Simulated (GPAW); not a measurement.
# Dielectric function and optical constants of Bi, part 2 of 2

Aim: the dielectric function of Bi, and the optical constants that follow from it. The cell comes from an older database entry, whose edges can differ from later determinations, mostly by under a per cent.

GPAW 26.7.0; DFT, PBE, plane-wave PAW (GPAW data sets), scalar-relativistic, RPA, optical limit.

So far. Step 2 (Ground state): There are states at the Fermi level within the smearing, so the occupations stay smeared and the carriers get a Drude term.

The database entry behind the starting cell lists a temperature near 78 K, so it need not match the best structure at ambient conditions.

**4. Dielectric function, RPA**

Transitions between filled and empty bands, summed over the zone, give the optical response, so mesh, band count and broadening shape it.

The induced potential is part of this response.

This step: DFT, PBE, plane-wave PAW (GPAW data sets), scalar-relativistic, RPA, optical limit (GPAW 26.7.0).

Contents of df.py:

```python
from gpaw.response.df import DielectricFunction

df = DielectricFunction('full.gpw', frequencies={'type': 'nonlinear', 'domega0': 0.03, 'omega2': 8},
                        ecut=50,
                        eta=0.15,
                        nbands=67,
                        rate=0.05,
                        txt='df.txt')
for direction in ['x', 'z']:
    df.get_dielectric_function(xc='RPA', direction=direction, filename=f'df_{direction}.csv')
```

On the command line:

```console
> OMP_NUM_THREADS=1 python df.py
```

The log of the run:

```text
Using integrator: PointIntegrator
NonLinearFrequencyDescriptor(from 0.000 to 65.973 eV, 499 points)
Nonperiodic BCs:  [False False False]
Using integrator: PointIntegrator
NonLinearFrequencyDescriptor(from 0.000 to 65.973 eV, 499 points)
Nonperiodic BCs:  [False False False]
Using integrator: PointIntegrator

Calculating chi0 body with:
    Ground state adapter containing:
    Number of spins: 1
    Number of kpoints: 1728
    Number of irreducible kpoints: 189
    Number of completely occupied states: 13
    Number of partially occupied states: 17

    Linear response parametrization:
    q_c: [0.0, 0.0, 0.0]
    Number of frequency points: 499
    Planewave cutoff: 50.0
    Number of bands: 67
    Number of planewaves: 59
    Broadening (eta): 0.15

Integrating chi0 body.

Symmetries of q_c:
    Direct symmetries (Uq -> q): 12
    Indirect symmetries (TUq -> q): 0
In total 12 allowed symmetries.

189 groups of equivalent kpoints. 89.0625% reduction.

Integral kind: spectral function

Calculating chi0 optical extensions with:
    Ground state adapter containing:
    Number of spins: 1
    Number of kpoints: 1728
    Number of irreducible kpoints: 189
    Number of completely occupied states: 13
    Number of partially occupied states: 17

    Linear response parametrization:
    Number of frequency points: 499
    Planewave cutoff: 50.0
    Number of bands: 67
    Number of planewaves: 59
    Broadening (eta): 0.15
Integrating chi0 head and wings.

Symmetries of q_c:
    Direct symmetries (Uq -> q): 12
    Indirect symmetries (TUq -> q): 0
In total 12 allowed symmetries.

189 groups of equivalent kpoints. 89.0625% reduction.

Integral kind: spectral function wings

Calculating drude chi0 with:
    Number of frequency points:499
    Plasma frequency decay rate: 0.05 eV

    Ground state adapter containing:
    Number of spins: 1
    Number of kpoints: 1728
    Number of irreducible kpoints: 189
    Number of completely occupied states: 13
    Number of partially occupied states: 17

Symmetries of q_c:
    Direct symmetries (Uq -> q): 12
    Indirect symmetries (TUq -> q): 0
In total 12 allowed symmetries.

189 groups of equivalent kpoints. 89.0625% reduction.

Integral kind: intraband
Plasma frequency:
[[2.24-0.j 0.  +0.j 0.  +0.j]
 [0.  -0.j 2.24-0.j 0.  +0.j]
 [0.  +0.j 0.  +0.j 1.95-0.j]]
```

Elapsed: 1.9 min, on 1 thread of Intel Xeon at 2.70GHz, shared host; peak memory 0.31 GiB.

Sum at mesh points, not converged in k. The Im ε by photon energy; read off at these points:

```
photon energy (eV)  E ∥ x  E ∥ z
              0.50   71.6   29.3
              1.00   92.2   49.8
              1.42   55.3   53.1
              1.50   47.0   50.8
              2.00   25.4   40.4
              2.50   12.7   18.9
              3.00   6.03   9.38
              3.50   3.93   6.03
              4.00   2.96   4.07
              4.50   3.01   3.23
              5.00   3.89   3.48
              5.50   4.03   4.07
              6.00   2.71   2.91
              6.50   3.30   3.32
              7.00   3.25   3.42
              7.50   2.31   2.66
              8.00   1.91   2.05
              8.50   1.26   1.69
              9.00   1.10   1.22
              9.50  0.994   1.14
             10.00  0.816  0.994
             10.50  0.737  0.889
             11.00  0.619  0.798
             11.50  0.538  0.724
             12.00  0.551  0.689
             12.50  0.407  0.495
             13.00  0.510  0.565
             13.50  0.353  0.388
```

Values under 1 per cm are given as 1; sum at mesh points, not converged in k. The absorption coefficient by photon energy:

```
photon energy (eV)  E ∥ x (1/cm)  E ∥ z (1/cm)
             0.492         1.9e5         1.2e5
             1.010         6.7e5         3.8e5
             1.486         9.5e5         7.1e5
             1.985         1.1e6         1.1e6
             2.508         1.1e6         1.2e6
             3.018         1.0e6         1.1e6
             3.510         9.7e5         1.1e6
             3.980         8.9e5         1.0e6
             4.516         7.9e5         9.1e5
             4.981         8.4e5         8.7e5
             5.515         1.1e6         1.1e6
             6.021         9.8e5         1.0e6
             6.494         1.0e6         9.9e5
             6.985         1.2e6         1.2e6
             7.496         1.3e6         1.3e6
             8.026         1.2e6         1.2e6
             8.516         1.1e6         1.2e6
             9.023         1.1e6         1.2e6
             9.483         1.1e6         1.1e6
            10.026         1.0e6         1.1e6
            10.519         9.6e5         1.0e6
            11.029         9.1e5         1.0e6
            11.479         7.9e5         9.4e5
            12.023         8.0e5         9.4e5
            12.504         6.7e5         8.2e5
            13.000         7.1e5         8.2e5
            13.512         5.7e5         6.7e5
```

The loss function −Im 1/ε at q → 0 has structure finer than the step of the table below, so its rows give means over 0.5 eV, whole bins alone (the curve runs from 0.305 to 14.0 eV). Peaks (eV: height): E ∥ x 12.67: 2.34, 13.60: 2.88; E ∥ z 13.69: 2.62.

Sum at mesh points, not converged in k. Table of loss function −Im 1/ε at q → 0 by energy loss; means over each step:

```
energy loss (eV)   E ∥ x   E ∥ z
             1.0  0.0114  0.0145
             1.5  0.0174  0.0189
             2.0  0.0231  0.0219
             2.5  0.0282  0.0289
             3.0  0.0394  0.0405
             3.5  0.0631  0.0591
             4.0   0.113  0.0824
             4.5   0.210   0.148
             5.0   0.224   0.214
             5.5   0.184   0.192
             6.0   0.245   0.237
             6.5   0.266   0.272
             7.0   0.235   0.239
             7.5   0.232   0.235
             8.0   0.270   0.263
             8.5   0.326   0.296
             9.0   0.396   0.364
             9.5   0.505   0.476
            10.0   0.608   0.572
            10.5   0.770   0.698
            11.0   0.960   0.796
            11.5    1.36    1.01
            12.0    1.49    1.09
            12.5    2.11    1.50
            13.0    2.06    1.67
            13.5    2.70    2.35
```

Sum at mesh points, not converged in k. Im ε, E ∥ x against photon energy; read off at these points:

```
photon energy (eV)  without local fields  with local fields
               0.5                  75.2               71.6
               1.0                  99.3               92.2
               1.5                  49.3               47.0
               2.0                  25.9               25.4
               2.5                  12.2               12.7
               3.0                  5.97               6.03
               3.5                  4.02               3.93
               4.0                  3.17               2.96
               4.5                  3.37               3.01
               5.0                  4.65               3.89
               5.5                  4.44               4.03
               6.0                  3.26               2.71
               6.5                  4.28               3.30
               7.0                  3.75               3.25
               7.5                  2.40               2.31
               8.0                  2.01               1.91
               8.5                  1.37               1.26
               9.0                  1.19               1.10
               9.5                  1.14              0.994
              10.0                 0.935              0.816
              10.5                 0.897              0.737
              11.0                 0.739              0.619
              11.5                 0.747              0.538
              12.0                 0.685              0.551
              12.5                 0.553              0.407
              13.0                 0.607              0.510
              13.5                 0.458              0.353
```

Sum at mesh points, not converged in k. Reflectivity at normal incidence against photon energy; read off at these points:

```
photon energy (eV)  E ∥ x (%)  E ∥ z (%)
              0.50       69.1       56.9
              1.00       73.6       63.4
              1.50       75.5       65.7
              2.00       75.1       71.7
              2.50       77.0       73.5
              2.74       78.5       74.4
              2.78       78.5       74.5
              3.00       76.6       72.6
              3.50       72.3       69.4
              4.00       63.9       66.8
              4.50       46.3       55.7
              5.00       37.3       41.7
              5.50       47.4       45.6
              5.56       47.7       46.3
              6.00       44.2       44.1
              6.50       36.2       33.9
              7.00       41.8       39.4
              7.50       50.0       46.3
              8.00       48.4       48.0
              8.33       53.8       47.6
              8.50       50.6       48.3
              8.77       48.1       50.3
              9.00       50.0       49.6
              9.50       45.1       44.0
             10.00       45.4       41.9
             10.50       41.6       39.3
             11.00       41.0       39.9
             11.50       34.0       34.7
             12.00       31.9       33.9
             12.50       30.0       34.8
             13.00       23.0       27.7
             13.25       26.1       31.0
             13.50       23.4       28.4
```

From ε follow the optical constants at some laser and lamp lines:

```
wavelength (nm)   n x    k x  R (%) x   1/α x   n z    k z  R (%) z   1/α z
           1550  8.02  5.483     71.2   22 nm  6.80  2.814     60.5   44 nm
            800  3.51  6.035     75.3   11 nm  5.25  4.666     65.5   14 nm
            633  2.54  5.279     74.8  9.5 nm  3.93  5.479     71.1  9.2 nm
            405  0.87  3.312     76.0  9.7 nm  1.25  3.582     72.0  9.0 nm
            308  0.69  2.143     63.1   11 nm  0.80  2.505     66.3  9.8 nm
            248  1.17  1.660     37.3   12 nm  1.02  1.709     41.7   12 nm
            193  1.04  1.515     35.5   10 nm  1.05  1.465     33.8   10 nm
```

In reflection the computed colour is light grey: x = 0.310, y = 0.326, luminous reflectivity 74 %.

**5. Outcome**

At this level (PBE, RPA) Bi is a metal. The mesh is too coarse to trust the carriers' weight, the reflectivity or the colour to better than tens of per cent. In reflection the computed colour is light grey: x = 0.310, y = 0.326, luminous reflectivity 74 %. The carriers' damping of 0.05 eV is typed, not computed; it shapes the response at the lowest energies. Spin-orbit coupling is left out although heavy atoms are present. GPAW's carrier term has the form −ωp²/(ω + i·rate)², which damps like twice the rate and fails at low energy, so the curves leave the lowest energies out. The sum runs over mesh points 0.14 Å⁻¹ apart with no interpolation, so peaks are partly noise of the mesh, and the Drude plasma energy, a sum over the Fermi surface, isn't converged.

[Machine, clock and banner lines and Python warnings are left out of the logs.]

[Logs are printed without paths, hosts, clocks, repeated set-up lines and the standing remarks that a program may print on its own settings, such as how far it seeks lower states.]

[Hosts, paths, dates, database ids (printed as entryN), source tags and the programs' standing remarks are cut or masked in the printed files.]
